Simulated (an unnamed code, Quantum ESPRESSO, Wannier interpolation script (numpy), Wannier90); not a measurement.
**Turning the moments of FeCo**

The moments of FeCo are set along different axes. Does the Hall vector follow them, and does its size change?

Main program and level: unnamed code; PBE, plane waves, spinors with spin–orbit coupling; Wannier interpolation.

### Step 1. The starting structure

It takes space group Pm-3m (No. 221, cubic). The conventional cell has a = 2.857 Å, b = 2.857 Å, c = 2.857 Å, α = 90.00°, β = 90.00°, γ = 90.00°. Fe has 8 Co at 2.47 Å nearest. Nearest to Co lie 8 Fe at 2.47 Å. Farther neighbours are not listed.

As a file:

```cif
data_structure
_symmetry_space_group_name_H-M 'Pm-3m'
_symmetry_Int_Tables_number 221
_cell_length_a 2.8570
_cell_length_b 2.8570
_cell_length_c 2.8570
_cell_angle_alpha 90.000
_cell_angle_beta 90.000
_cell_angle_gamma 90.000
_cell_volume 23.32
loop_
_atom_site_label
_atom_site_type_symbol
_atom_site_symmetry_multiplicity
_atom_site_Wyckoff_symbol
_atom_site_fract_x
_atom_site_fract_y
_atom_site_fract_z
_atom_site_occupancy
Fe1 Fe 1 b 0.50000 0.50000 0.50000 1
Co1 Co 1 a 0.00000 0.00000 0.00000 1
```

The cell is taken from the Crystallography Open Database. 

### Step 2. SCF on spinors, the unnamed code

Anomalous and spin Hall currents need spin–orbit coupling here, so the states are spinors from the start. The run fixes the density and the energy scale for the windows of the Wannier step. With the coupling on, the direction of the moments lowers the symmetry and decides which components may be finite. A path through the zone is solved too, as a test for the model.

Starting order: parallel moments, majority spin along (0.00, 0.00, 1.00).

input.yaml

```yaml
crystal:
  lattice:
    - [2.857, 0.0, 0.0]
    - [0.0, 2.857, 0.0]
    - [0.0, 0.0, 2.857]
  atoms:
    - { symbol: Fe, position: [0.5, 0.5, 0.5], spin: 2.8, spin_axis: [0.0, 0.0, 1.0] }
    - { symbol: Co, position: [0.0, 0.0, 0.0], spin: 2.0, spin_axis: [0.0, 0.0, 1.0] }
kpoints:
  mp_grid: { grid: [7, 7, 7] }
  band_path:
    path:
      - [0.0, 0.0, 0.0]
      - [0.0, 0.5, 0.0]
      - [0.5, 0.5, 0.0]
      - [0.0, 0.0, 0.0]
      - [0.5, 0.5, 0.5]
      - [0.0, 0.5, 0.0]
    npoints: 15
scf:
  occupations: { method: fermi_dirac, width: 0.05 }
  n_extra_bands: 21
  max_iter: 120
hamiltonian:
  xc: pbe
  pseudopotentials: { kind: nc_fr }
magnetization:
  noncollinear: true
  spin_orbit: true
basis:
  ecutwfc: 1040.0
output:
  write_bands: true
  eigenvalues: true
checkpoint:
  write: ck
```

The run is started by

```console
dft run input.yaml --threads 2 --pin off --max-ram 6144MiB --backend cpu --events-out ev --progress --plain --runs-dir out
```

Numbers of over 12 decimals in the logs are rounded to 6 here.

What it wrote:

```text
Warning: basis.ecutwfc = 1040 eV is below the records' recommended 1306.14654 eV, and the density's cutoff is lower with it unless basis.ecutrho_ratio is high enough to keep the records' density cutoff: compare with a run at a higher cutoff
scf.n_extra_bands = 21 over 33 filled bands (N_el = 33.0): the run solves 54 bands
Engine: dft, aarch64-unknown-linux-gnu
Pseudopotentials: kind: nc_fr
[...]
k-point 0: bands = [... 29 lower, 17.2870, 17.3093, 17.3534, 17.3901, 19.2340, 19.2350, 19.9299, 19.9685, ... 17 higher]
  k-point 1: bands = [... 29 lower, 17.2089, 17.2261, 17.2813, 17.3656, 19.0214, 19.3123, 19.5325, 19.6081, ... 17 higher]
  k-point 2: bands = [... 29 lower, 16.9269, 17.1886, 17.2546, 17.6442, 18.4173, 18.7717, 18.8447, 19.4824, ... 17 higher]
  k-point 39: bands = [... 29 lower, 16.3920, 16.4368, 16.4493, 19.0240, 19.0264, 19.9044, 19.9066, 22.7021, ... 17 higher]
[key lines of the parts left out:]
SCF converged after 17 iterations
Magnetization: |M| = 4.5521 μB,  M = (+0.0000, -0.0000, +4.5521) μB
Free energy (F): -7574.040079 eV
Fermi energy:    18.413932 eV
```

It took 57 s on 2 threads of Arm Neoverse V1, shared host; peak memory 0.55 GiB.

This step gave:

| Property | Result |
| --- | --- |
| Fermi energy | 18.41 eV |
| magnetization | 4.552 μB |

The run ends ferromagnetic, in the typed pattern.

The cutoff lies under the one recommended for these potentials, to save time; total energies need not be converged at it.

### Step 3. Wannier functions

Hall sums need up to millions of k-points, far too many to solve directly. Wannier functions carry the Hamiltonian from a coarse mesh to any point. States in the frozen window are kept exactly on the mesh, and the wide outer window gives the s and p orbitals states to project on.

Trial orbitals: Fe 4s, Fe 4p, Fe 3d, Co 4s, Co 4p and Co 3d (36 spinor functions). The windows are counted from the Fermi energy of the run before: outer to 48.0 eV above it, frozen to 3.0 eV.

input.yaml, the sections that differ from step 2:

```yaml
kpoints:
  mp_grid: { grid: [7, 7, 7] }
checkpoint:
  read: ck
  post_process_only: true
output:
  wannier:
    kmesh: [5, 5, 5]
    projections:
      - { species: Fe, l: s, shell: 4 }
      - { species: Fe, l: p, shell: 4 }
      - { species: Fe, l: d, shell: 3 }
      - { species: Co, l: s, shell: 4 }
      - { species: Co, l: p, shell: 4 }
      - { species: Co, l: d, shell: 3 }
    seedname: w
    disentanglement:
      window: [9.17, 66.41]
      frozen_window: [9.17, 21.41]
      conv_tol: 1.0e-07
      mix: 1.0
    minimise: true
    conv_tol: 1.0e-05
    max_iter: 1500
    write_tb: true
    ahc: { kmesh: [15, 15, 15], sigma_tolerance_s_per_cm: 50.0 }
# crystal, scf, hamiltonian, magnetization, basis: as in step 2
```

What it wrote:

```text
[...]
Fe: the file doesn't list 4p, so it is added from the neutral free atom
Co: the file doesn't list 4p, so it is added from the neutral free atom
[...]
Crystal: 2 atoms, lattice volume = 23.320 Å³
Basis set: ecut = 1040 eV, 1791 PW (Γ)
Bands: 54, of which v1, the nominal top of the filled ones, is band 33 counted from 1 (32 counted from 0)
Symmetry: 8 space group operations + 8 with time reversal
[...]
k-point 2: bands = [... 29 lower, 16.9269, 17.1886, 17.2546, 17.6442, 18.4173, 18.7717, 18.8447, 19.4824, ... 17 higher]
  k-point 39: bands = [... 29 lower, 16.3920, 16.4368, 16.4493, 19.0240, 19.0264, 19.9044, 19.9066, 22.7021, ... 17 higher]
Wannier search: line search 1 of at most 1500: gauge-dependent spread (as the search counts it) 12.6180165 Å², largest recent change 5.2e0 Å² and fall left 2.8e-2 Å² against conv_tol 1.0e-5 Å², 0 stops escaped
[key lines of the parts left out:]
Magnetization: |M| = 4.5521 μB,  M = (-0.0000, -0.0000, +4.5521) μB
Free energy (F): -7574.040079 eV
Fermi energy:    18.413932 eV
```

Elapsed: 2.4 min, on 2 threads; peak memory 1.4 GiB.

This step gave:

```
gauge-invariant spread                         : 20.05 Å²
total spread                                   : 24.80 Å²
line searches of the spread                    : 30
subspace iterations                            : 45
mean miss of frozen states between mesh points : 0.004687 eV
```

The run warns that some states missed the solver's threshold; the test on the path below shows whether that reached the model.

### Step 4. Interpolation on dense meshes

The Berry curvature peaks sharply where spin–orbit coupling splits states near the Fermi energy, so the sum is repeated on finer meshes, and a temperature smooths the occupation step.

A script picks the subspace from the projections, lowers the spread by a short descent, and takes spin and orbital operators from the orthonormalised projections. Pairs of states closer than 0.02 eV are damped in the spin and orbital sums (the key broadening serves the optics alone). Meshes are rounded to multiples of the Wannier mesh, and the results are averaged over the point group, which imposes its zeros and equalities. The tops of the windows are set anew from the energies on the Wannier mesh. The key l_leaves_out drops the listed p shells from the orbital operator. Vectors are given as (σ_yz, σ_zx, σ_xy). The axis is that of the majority spin, which the programs print as a positive magnetization (up less down electrons); the magnetic moment of electrons points against their spin, so papers that count along it give the other sign.

berry.in

```
seed = w
model = projections
fermi_energy = 18.41393
temperature = 100
threads = 2
electrons = 17
moments = 0.000 -0.000 2.747  -0.000 -0.000 1.787
meshes = 20 20 20  40 40 40  65 65 65
reduce_mesh = true
outer_window = 9.17 66.16
frozen_window = 9.17 21.41
subspace_iterations = 15
spread_steps = 150
start = atomic
l_leaves_out = 2 5  # p shells of the metals
broadening = 0.1
plane = -0.0 -0.5 -0.5  0 1 0  0 0 1
plane_points = 61
node_window = 0.2
node_mesh = 14
tight_binding_limit = true
bands_file = bands.tsv
path = 0 0 0  0 0.5 0  0.5 0.5 0  0 0 0  0.5 0.5 0.5  0 0.5 0
check_window = 1.5
```

The run is started by

```console
python berry.py berry.in
```

What it wrote:

```text
Wannier interpolation of Berry-phase quantities

 bands 88, functions 36, k-points 125 (5 5 5), neighbours 6
 states in the outer window: 64 to 71; frozen: 20 to 24
 subspace: Omega_I = 20.1129 A^2 after 15 iterations; least singular value of the projections 7.36e-02; spread descent 47 steps; share on the trial orbitals 0.9892
 total spread 32.7266 A^2
   n      centre (A)                     spread (A^2)
   1    1.4285    1.4285    1.4285     1.3127
   2    1.4285    1.4285    1.4285     1.3121
   3    1.4285    1.4285    1.4285     1.4903
   4    1.4285    1.4285    1.4285     1.5492
   5    1.4285    1.4285    1.4285     1.4904
   6    1.4285    1.4285    1.4285     1.5493
[...]
sums are averaged over 16 operations of the point group (8 with time reversal)
 Fermi level of the model for 17 electrons at 100 K: 18.4246 eV (+11 meV from the typed one)

 bands on the path within 1.5 eV of the Fermi level: miss against the run's own, r.m.s. 5.4 meV, largest 39 meV (1187 levels)
 model ready after 22 s

 anomalous Hall conductivity at the Fermi level (S/cm)
   mesh            T = 0: yz          zx          xy    |  T: yz          zx          xy       seconds   points summed
   20   20   20          0.0         0.0      -270.0  |         0.0         0.0      -294.7      11.6      8000
   40   40   40          0.0         0.0      -489.4  |         0.0         0.0      -414.9      13.5      9375
   65   65   65          0.0         0.0      -207.3  |         0.0         0.0      -237.3      34.6     24500
 mesh 20 20 20: spin Hall z:xy x:yz y:zx      -3.0     653.8     783.8; orbital    2035.7    2007.6    1998.6; Nernst   0.000   0.000   0.179
 mesh 40 40 40: spin Hall z:xy x:yz y:zx      10.0     648.8     825.6; orbital    2075.1    2005.1    1934.6; Nernst   0.000   0.000   0.087
 mesh 65 65 65: spin Hall z:xy x:yz y:zx      -1.2     645.3     779.1; orbital    2039.5    2009.9    1974.3; Nernst   0.000   0.000   0.799
 without the off-diagonal position elements, mesh 40 40 40, at T:         0.0         0.0      -411.1
 largest part removed by the averaging on the shifted mesh 20 20 20 (noise of model and mesh): ahc 33, shc 140, ohc 22

 at the Fermi level, T = 100 K: states below 16.999, density of states 1.312 /eV a cell
 anomalous Nernst conductivity yz zx xy (A/(m K)):     0.000     0.000     0.799
 plasma energies xx yy zz (eV):    6.619    6.619    6.595
 spin moment of the model (muB):    0.000    0.000    4.627
 orbital moment about the atoms (muB):   0.0000   0.0000   0.1388
 spin Hall conductivity ((hbar/e) S/cm); rows current, columns field
   x         0.0        0.0        0.0
             0.0        0.0      645.3
             0.0     -779.1        0.0
   y         0.0        0.0     -645.3
             0.0        0.0        0.0
           779.1        0.0        0.0
   z         0.0       -1.2        0.0
             1.2        0.0        0.0
             0.0        0.0        0.0
 orbital (atom-centred) Hall conductivity ((hbar/e) S/cm); rows current, columns field
   x         0.0        0.0        0.0
             0.0        0.0     2009.9
             0.0    -1974.3        0.0
   y         0.0        0.0    -2009.9
             0.0        0.0        0.0
          1974.3        0.0        0.0
   z         0.0     2039.5        0.0
         -2039.5        0.0        0.0
             0.0        0.0        0.0
[...]
curvature map on 61 x 61 points: largest |Omega| x y z (A^2)        0.0       70.6       43.1

 touching points of neighbouring bands within 0.2 eV: 5 found (6 s; the search isn't exhaustive)
    k (fractional)              lower band  E-EF (eV)  Chern number
   0.3807  -0.0111   0.0000       19      -0.044 line or unresolved
  -0.0111   0.3807   0.0000       19      -0.044 line or unresolved
   0.0000   0.0000   0.4431       20      -0.188 line or unresolved
  -0.0133   0.3697   0.0000       19      -0.003 line or unresolved
   0.3697  -0.0133   0.0000       19      -0.003 line or unresolved

 done after 104 s
```

The job ended after 1.7 min (2 threads; peak memory 0.58 GiB; 3 min of CPU time).

The model follows the run's bands within 1.5 eV of the Fermi energy to 5.4 meV r.m.s. and 39 meV at worst, inside the 50 and 400 meV that were set as limits.

On the meshes from coarse to fine the Hall conductivity along the spin axis at 100 K reads -295, -415 and -237 S/cm. The last step changes it by about 75 %, so the sum is not converged.

On the meshes from coarse to fine the spin Hall component z:xy at 100 K reads -3, 10 and -1 (hbar/e) S/cm. The value is small, and the last step changes it by about 11.

T = 100 K, mesh [65, 65, 65]. The anomalous Hall conductivity, xy by shift of the Fermi energy, zero at the neutral filling:

```csv
shift of the Fermi energy (eV),"anomalous Hall conductivity, xy (S/cm)"
-1.50,970
-1.35,-57.2
-1.20,-661
-1.05,-73.9
-0.95,-223
-0.80,165
-0.65,-145
-0.50,-148
-0.35,-113
-0.20,-230
-0.05,-235
0.00,-237
0.05,-265
0.20,-1.8
0.35,-778
0.50,-848
0.65,-321
0.80,676
0.95,-98.2
1.05,201
1.20,272
1.35,112
1.50,-310
```

T = 100 K, mesh [65, 65, 65]. Table of spin Hall conductivity, z:xy by shift of the Fermi energy, zero at the neutral filling:

shift of the Fermi energy (eV), spin Hall conductivity, z:xy ((hbar/e) S/cm) and a bar from the least value:
```
    -1.50        247 ################
    -1.40        122 ########
    -1.35        140 ##########
    -1.25        151 ##########
    -1.20        129 #########
    -1.10        196 #############
    -1.00        281 ##################
    -0.95        177 ############
    -0.85         52 ####
    -0.75         27 ###
    -0.70         33 ###
    -0.60         41 ####
    -0.55         33 ###
    -0.45         28 ###
    -0.35         37 ####
    -0.30         31 ###
    -0.20        -24 
    -0.10        -19 
    -0.05         -8 #
     0.00         -1 #
     0.05         -1 #
     0.10         39 ####
     0.20        207 #############
     0.30         89 #######
     0.35        -23 
     0.45         42 ####
     0.55          1 #
     0.60         96 #######
     0.70        436 ###########################
     0.75        356 ######################
     0.85        494 ##############################
     0.95        345 #####################
     1.00        218 ##############
     1.10         48 ####
     1.20         96 #######
     1.25        136 #########
     1.35        175 ############
     1.40        196 #############
     1.50        316 ####################
```

### Step 5. SCF on spinors, the unnamed code

The moments are set along another axis, and the chain is run anew.

Starting order: parallel moments, majority spin along (0.58, 0.58, 0.58).

input.yaml, the sections that differ from step 3:

```yaml
crystal:
  lattice:
    - [2.857, 0.0, 0.0]
    - [0.0, 2.857, 0.0]
    - [0.0, 0.0, 2.857]
  atoms:
    - { symbol: Fe, position: [0.5, 0.5, 0.5], spin: 2.8, spin_axis: [0.57735027, 0.57735027, 0.57735027] }
    - { symbol: Co, position: [0.0, 0.0, 0.0], spin: 2.0, spin_axis: [0.57735027, 0.57735027, 0.57735027] }
kpoints:
  mp_grid: { grid: [7, 7, 7] }
  band_path:
    path:
      - [0.0, 0.0, 0.0]
      - [0.0, 0.5, 0.0]
      - [0.5, 0.5, 0.0]
      - [0.0, 0.0, 0.0]
      - [0.5, 0.5, 0.5]
      - [0.0, 0.5, 0.0]
    npoints: 15
output:
  write_bands: true
  eigenvalues: true
checkpoint:
  write: ck
# scf, hamiltonian, magnetization, basis: as in step 3
```

The run is started by

```console
dft run input.yaml --threads 2 --pin off --max-ram 6144MiB --backend cpu --events-out ev --progress --plain --runs-dir out
```

What it wrote:

```text
[...]
Crystal: 2 atoms, lattice volume = 23.320 Å³
Basis set: ecut = 1040 eV, 1791 PW (Γ)
Bands: 54, of which v1, the nominal top of the filled ones, is band 33 counted from 1 (32 counted from 0)
Symmetry: 6 space group operations + 6 with time reversal
[...]
k-points: 44 of 343 (time reversal used)
[...]
k-point 0: bands = [... 29 lower, 17.2846, 17.3092, 17.3537, 17.3900, 19.2345, 19.2345, 19.9302, 19.9679, ... 17 higher]
  k-point 1: bands = [... 29 lower, 17.2173, 17.2301, 17.2674, 17.3733, 19.0208, 19.3127, 19.5474, 19.5909, ... 17 higher]
  k-point 2: bands = [... 29 lower, 16.9306, 17.1996, 17.2383, 17.6493, 18.4154, 18.7869, 18.8291, 19.4828, ... 17 higher]
  k-point 43: bands = [... 29 lower, 16.3934, 16.4374, 16.4446, 19.0246, 19.0260, 19.9048, 19.9060, 22.7021, ... 17 higher]
[key lines of the parts left out:]
SCF converged after 18 iterations
Magnetization: |M| = 4.5521 μB,  M = (+2.6282, +2.6282, +2.6282) μB
Free energy (F): -7574.040079 eV
Fermi energy:    18.413937 eV
```

It took 63 s on 2 threads; peak memory 0.55 GiB.

This step gave:

```yaml
fermi_energy: 18.41 eV
magnetization: 4.552 μB
```

The run ends ferromagnetic, in the typed pattern.

### Step 6. Overlaps and projections

The Wannier step is made anew for this run.

Trial orbitals: Fe 4s, Fe 4p, Fe 3d, Co 4s, Co 4p and Co 3d (36 spinor functions). The windows are counted from the Fermi energy of the run before: outer to 48.0 eV above it, frozen to 3.0 eV.

input.yaml, the sections that differ from step 5:

```yaml
kpoints:
  mp_grid: { grid: [7, 7, 7] }
checkpoint:
  read: ck
  post_process_only: true
output:
  wannier:
    kmesh: [5, 5, 5]
    projections:
      - { species: Fe, l: s, shell: 4 }
      - { species: Fe, l: p, shell: 4 }
      - { species: Fe, l: d, shell: 3 }
      - { species: Co, l: s, shell: 4 }
      - { species: Co, l: p, shell: 4 }
      - { species: Co, l: d, shell: 3 }
    seedname: w
    disentanglement:
      window: [9.17, 66.41]
      frozen_window: [9.17, 21.41]
      conv_tol: 1.0e-07
      mix: 0.5
    minimise: true
    conv_tol: 1.0e-05
    max_iter: 1500
    write_tb: true
    ahc: { kmesh: [15, 15, 15], sigma_tolerance_s_per_cm: 10.0 }
# crystal, scf, hamiltonian, magnetization, basis: as in step 5
```

What it wrote:

```text
[...]
Fe: the file doesn't list 4p, so it is added from the neutral free atom
Co: the file doesn't list 4p, so it is added from the neutral free atom
[...]
Crystal: 2 atoms, lattice volume = 23.320 Å³
Basis set: ecut = 1040 eV, 1791 PW (Γ)
Bands: 54, of which v1, the nominal top of the filled ones, is band 33 counted from 1 (32 counted from 0)
Symmetry: 6 space group operations + 6 with time reversal
[...]
k-point 0: bands = [... 29 lower, 17.2846, 17.3092, 17.3537, 17.3900, 19.2345, 19.2345, 19.9302, 19.9679, ... 17 higher]
  k-point 1: bands = [... 29 lower, 17.2173, 17.2301, 17.2674, 17.3733, 19.0208, 19.3127, 19.5474, 19.5909, ... 17 higher]
  k-point 2: bands = [... 29 lower, 16.9306, 17.1996, 17.2383, 17.6493, 18.4154, 18.7869, 18.8291, 19.4828, ... 17 higher]
  k-point 43: bands = [... 29 lower, 16.3934, 16.4374, 16.4446, 19.0246, 19.0260, 19.9048, 19.9060, 22.7021, ... 17 higher]
[...]
[key lines of the parts left out:]
Magnetization: |M| = 4.5521 μB,  M = (+2.6282, +2.6282, +2.6282) μB
Free energy (F): -7574.040079 eV
Fermi energy:    18.413937 eV
```

The job ended after 3.2 min (2 threads; peak memory 1.4 GiB; 6.4 min of CPU time).

Read from the output:

```yaml
gauge_invariant_spread: 20.05 Å²
total_spread: 24.80 Å²
line_searches_of_the_spread: 33
subspace_iterations: 82
mean_miss_of_frozen_states_between_mesh_points: 0.004683 eV
```

The run warns that some states missed the solver's threshold; the test on the path below shows whether that reached the model.

[end of part 1 of 2]

[Logs and program files are shortened in this print: banners, set-up blocks, solver, clock and traceback lines can be left out without a mark of their own.]

[Logs are printed without paths, hosts, clocks, repeated set-up lines and the standing remarks that a program may print on its own settings, such as how far it seeks lower states.]

[Hosts, paths, dates, database ids (printed as entryN), source tags and the programs' standing remarks are cut or masked in the printed files.]

[Where a cell is said to come from a database of computed structures, the database is the Materials Project.]

[Lattice constants of own cells that a recipe calls measured were typed without a cited source.]

[This study's Quantum ESPRESSO runs used version 7.5.]
